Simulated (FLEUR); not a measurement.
**Energy mapping worked by hand: EuO**

Aim: get Heisenberg couplings of EuO from the energies of collinear orders, with pencil and paper, and test them on an order left out of the fit.

Main program and level: FLEUR MaX-R8.1; PBE with U = 6 eV on Eu f; all-electron FLAPW, Dirac cores, scalar-relativistic bands.

**Measured values to reproduce.**

For EuO (bulk crystal), “Measurements of thermodynamic and transport properties of EuC2: a low-temperature analogue of EuO” (2011, arxiv:1103.0980) quotes earlier work: ordering temperature (Curie temperature, quoted) 69 K [literature value quoted in passing, without reference or sample details].

## 1. Starting point

The structure is cubic, space group Fm-3m (No. 225). The conventional cell has a = 5.144 Å, b = 5.144 Å, c = 5.144 Å, α = 90.00°, β = 90.00°, γ = 90.00°. Nearest to Eu lie 6 O at 2.57 Å. Nearest to O lie 6 Eu at 2.57 Å. Farther neighbours and most contacts between anions are not listed.

## 2. The parallel order

All energies count from this run. The U counters the self-interaction that shrinks the moments of a localised shell.

The file n_mmp_mat seeds the f occupations with whole cubic orbitals by Hund's first rule, so that the U acts from the first pass. inpgen writes inp.xml from crystal.txt; cutoffs, mixing, functional, smearing and local orbitals are then set in the file. The k list default-1 (kpts.xml, not shown) is a Γ-centred 8×8×8 mesh; where the ranks do not divide the number of points, some are split in two of half the weight.

inp.xml reads:

```
<?xml version="1.0" encoding="UTF-8" standalone="no"?>
<fleurInput fleurInputVersion="0.39">
   <comment>
      EuO
   </comment>
   <calculationSetup>
      <cutoffs Kmax="3.6" Gmax="10.8" GmaxXC="10.8" numbands="0"/>
      <scfLoop itmax="120" minDistance="0.0001" maxIterBroyd="15" imix="Anderson" alpha="0.05" precondParam="0.0" spinf="2.0" sdNocoIR="T"/>
      <coreElectrons ctail="T" frcor="F" kcrel="0" coretail_lmax="0"/>
      <xcFunctional name="pbe" relativisticCorrections="F"/>
      <magnetism jspins="2"/>
      <soc l_soc="F" theta="0.0" phi="0.0" spav="F"/>
      <expertModes spex="0" secvar="F"/>
      <geometryOptimization l_f="F" forcealpha="1.0" forcemix="BFGS" epsdisp="0.00001" epsforce="0.00001"/>
      <ldaU l_linMix="F" mixParam="0.05" spinf="1.0"/>
   </calculationSetup>
   <cell>
      <bzIntegration valenceElectrons="23.0" mode="hist" fermiSmearingEnergy="0.00183747">
         <kPointListSelection listName="default-1"/>
         <xi:include xmlns:xi="http://www.w3.org/2001/XInclude" href="kpts.xml"> </xi:include>
      </bzIntegration>
      <xi:include xmlns:xi="http://www.w3.org/2001/XInclude" href="sym.xml"> </xi:include>
      <bulkLattice scale="1.0">
         <bravaisMatrix>
            <row-1>    0.0000000000000000     4.8602811061649698     4.8602811061649698</row-1>
            <row-2>    4.8602811061649698     0.0000000000000000     4.8602811061649698</row-2>
            <row-3>    4.8602811061649698     4.8602811061649698     0.0000000000000000</row-3>
         </bravaisMatrix>
      </bulkLattice>
   </cell>
   <atomSpecies>
      <species name="Europium (7.000" element="Eu" atomicNumber="63">
         <mtSphere radius="2.8" gridPoints="925" logIncrement="0.014"/>
         <atomicCutoffs lmax="10" lnonsphr="8"/>
         <electronConfig flipSpins="F">
            <coreConfig>(1s1/2) (2s1/2) (2p1/2) (2p3/2) (3s1/2) (3p1/2) (3p3/2) (4s1/2) (3d3/2) (3d5/2) (4p1/2) (4p3/2) (4d3/2) (4d5/2)</coreConfig>
            <valenceConfig>(5s1/2) (5p1/2) (5p3/2) (6s1/2) (4f5/2) (4f7/2)</valenceConfig>
            <stateOccupation state="(4f5/2)" spinUp="3.0" spinDown="0.0"/>
            <stateOccupation state="(4f7/2)" spinUp="4.0" spinDown="0.0"/>
         </electronConfig>
         <energyParameters s="6" p="6" d="5" f="4"/>
         <ldaU l="3" U="6.0" J="0.0" l_amf="F"/>
         <lo type="SCLO" l="0" n="5" eDeriv="0"/>
         <lo type="SCLO" l="1" n="5" eDeriv="0"/>
      </species>
      <species name="Oxygen (O)" element="O" atomicNumber="8">
         <mtSphere radius="1.71" gridPoints="565" logIncrement="0.019"/>
         <atomicCutoffs lmax="6" lnonsphr="4"/>
         <electronConfig flipSpins="F">
            <coreConfig>(1s1/2)</coreConfig>
            <valenceConfig>(2s1/2) (2p1/2) (2p3/2)</valenceConfig>
            <stateOccupation state="(2p1/2)" spinUp="0.666667" spinDown="0.666667"/>
            <stateOccupation state="(2p3/2)" spinUp="1.333333" spinDown="1.333333"/>
         </electronConfig>
         <energyParameters s="2" p="2" d="3" f="4"/>
      </species>
   </atomSpecies>
   <atomGroups>
      <atomGroup species="Europium (7.000">
         <relPos label="                   1">.0000000000 .0000000000 .0000000000</relPos>
         <force calculate="T" relaxXYZ="TTT"/>
      </atomGroup>
      <atomGroup species="Oxygen (O)">
         <relPos label="                   2">1.000/2.000 1.000/2.000 1.000/2.000</relPos>
         <force calculate="T" relaxXYZ="TTT"/>
      </atomGroup>
   </atomGroups>
   <output dos="F" band="F" slice="F">
      <bandDOS minEnergy="-.5*Htr" maxEnergy="0.5*Htr" sigma="0.015" storeEVData="T"/>
      <plotting iplot="0" polar="F">
         <plot TwoD="T" vec1="  1.0  0.0  0.0" vec2="  0.0  1.0  0.0" vec3="  0.0  0.0  1.0" zero="  0.0  0.0  0.0" file="plot"/>
      </plotting>
      <moessbauerParams electricFieldGradient="F" isomerShift="F" coreHyperfine="F" valenceHyperfine="F"/>
   </output>
</fleurInput>
```

crystal.txt reads:

```
EuO
&input film=F cartesian=F /
0.00000000000  2.57195000000  2.57195000000
2.57195000000  0.00000000000  2.57195000000
2.57195000000  2.57195000000  0.00000000000
1.8897261246
1.0 1.0 1.0

2
63 0.00000000000  0.00000000000  0.00000000000 : 7.000
8 0.50000000000  0.50000000000  0.50000000000

&kpt div1=8 div2=8 div3=8 gamma=T /
```

Command:

```sh
> OMP_NUM_THREADS=1 inpgen -f crystal.txt > inpgen.log  # inp.xml is then edited as shown
> OMP_NUM_THREADS=1 mpirun -n 4 fleur_MPI > fleur.log
```

Log:

```text
Welcome to FLEUR        (www.flapw.de)
      MaX-Release 8.1          (www.max-centre.eu)

 ========== k-point set info ==========
 Selected k-point list: default-1
 k-point list type: mesh
 0 x 0 x 0
 Number of k points: 32

 [... set-up left out ...]
 Iteration:     1   Distance:      20.21752567 me/bohr^3
 Iteration:     2   Distance:      16.60302438 me/bohr^3
 Iteration:     3   Distance:       6.23875528 me/bohr^3
 Iteration:     4   Distance:       5.66263329 me/bohr^3
 Iteration:     5   Distance:       3.84643612 me/bohr^3
[...]
[... left out ...]
            <freeEnergy value="-10927.8453666349"/>
            <extrapolationTo0K value="-10927.8453630580"/>
         </totalEnergy>
         [... left out ...]
         <ldaUDensityMatrixConvergence>
            <distance spin="1" distance="0.000001"/>
            <distance spin="2" distance="0.000000"/>
         </ldaUDensityMatrixConvergence>
         <densityConvergence units="me/bohr^3">
            <chargeDensity spin="1" distance="0.0000276325"/>
            <chargeDensity spin="2" distance="0.0000305605"/>
            <overallChargeDensity distance="0.0000340883"/>
            <spinDensity distance="0.0000472545"/>
         </densityConvergence>
      </iteration>
```

It took 13 s on 4 MPI ranks of Arm Neoverse V1, shared host; peak memory 0.22 GiB.

Spin moment in the muffin-tin sphere by atom:

| atom | spin moment in the muffin-tin sphere (μB) |
| --- | --- |
| Eu1 | 6.95 |
| O2 | -0.09 |

Read from the output:

```yaml
free_energy: -297361.8211 eV
program_s_band_gap_on_this_mesh_in_a_metal_only_a_level_spacing: 0.3134 eV
magnetization: 7 μB
final_state: ferromagnetic, with opposed induced moments
```

After 19 cycles the largest moment stands at 6.95 μB.

## 3. The orders used for the fit

The other orders were run with the same settings, on meshes that hold the same points. Free energies are divided by the number of Eu atoms; q is in fractions of the reciprocal vectors of the first run's cell.

| order | atoms | mesh | free energy (eV) | eV per Eu | largest moment (μB) |
| --- | --- | --- | --- | --- | --- |
| F + | 2 | 8×8×8 | -297361.8211 | -297361.8211 | 6.95 |
| AF q=(0,1/2,1/2) +- | 4 | 8×4×8 | -594723.5985 | -297361.7992 | 6.92 |

## 4. Counting neighbours

With E = −Σ J e_i·e_j over ordered pairs of unit vectors, turning a neighbour from parallel to opposed costs 2J a Eu atom. So an order lies 2 Σ n J over the parallel one, n being the opposed neighbours in each shell.

| shell | distance (Å) | neighbours | opposed in AF q=(0,1/2,1/2) +- | opposed in AF q=(0,0,1/2) +- |
| --- | --- | --- | --- | --- |
| J1 | 3.64 | 12 | 8 | 6 |
| J2 | 5.14 | 6 | 0 | 6 |

Only J1 is kept.

## 5. Solving

```
2 × 8 × J1 = +21.9 meV    (AF q=(0,1/2,1/2) +-)
J1 = +1.37 meV
```

## 6. The test

The couplings now give the orders that were left out:

```
2 × 6 × (+1.37) = +16.4 meV    (AF q=(0,0,1/2) +-)
```

The runs themselves:

| order | atoms | mesh | free energy (eV) | eV per Eu | largest moment (μB) | over the parallel order (meV) | foretold (meV) |
| --- | --- | --- | --- | --- | --- | --- | --- |
| AF q=(0,0,1/2) +- | 4 | 8×8×4 | -594723.6044 | -297361.8022 | 6.93 | +18.9 | +16.4 |

## 7. One more shell

One try is to add the next shell, though changing moments can also cause the miss. Both differences then fix both couplings, and no order is left for a test.

```
2 × 8 × J1 = +21.9 meV    (AF q=(0,1/2,1/2) +-)
2 × 6 × J1 + 2 × 6 × J2 = +18.9 meV    (AF q=(0,0,1/2) +-)
J1 = +1.37 meV
J2 = +0.21 meV
```

## 8. Mean-field temperature

```
gain of F + over disorder = (12 − 2 × 0) × (+1.37) + (6 − 2 × 0) × (+0.21) = 17.7 meV
T = 2 × 17.7 / (3 × 0.08617) = 137 K
```

## 9. Results

```
effective coupling of the reversed pairs, counted on J1 (Eu–Eu at 3.64 Å) : 1.37 meV
largest miss on the orders left out                                       : 2.5 meV
J1 with two shells                                                        : 1.37 meV
J2 with two shells                                                        : 0.21 meV
mean-field ordering temperature                                           : 137 K
```

In words: The model misses the order left out by 2.5 meV, 11 % of the largest distance from the parallel order, so it holds only roughly. With the next shell added the couplings are J1 = +1.37 and J2 = +0.21 meV, untested. The largest moments of the orders differ by 0.41 % of the greatest. One difference fixes one number: it sums all reversed shells and need not be the coupling of the nearest one, even in sign. Mean field overstates the temperature of the model, and classical spins understate it for small quantum spins, by up to the factor (S+1)/S. The f shell is half filled, so the spin-only picture is fair.

Comparison with the measured values:

| quantity | measured | PBE with U = 6 eV on Eu f |
| --- | --- | --- |
| ordering temperature (mean field) (K) | 69 | 137 (+98.5 %) |

Measured values from arxiv:1103.0980 (2011).

Verdict: The ordering temperature is off by +98.5 %: a clear miss. No cell relaxation is part of this session.

[Logs and program files are shortened in this print: banners, set-up blocks, solver, clock and traceback lines can be left out without a mark of their own.]

[Logs are printed without paths, hosts, clocks, repeated set-up lines and the standing remarks that a program may print on its own settings, such as how far it seeks lower states.]

[Hosts, paths, dates, database ids (printed as entryN), source tags and the programs' standing remarks are cut or masked in the printed files.]

[Where a cell is said to come from a database of computed structures, the database is the Materials Project.]
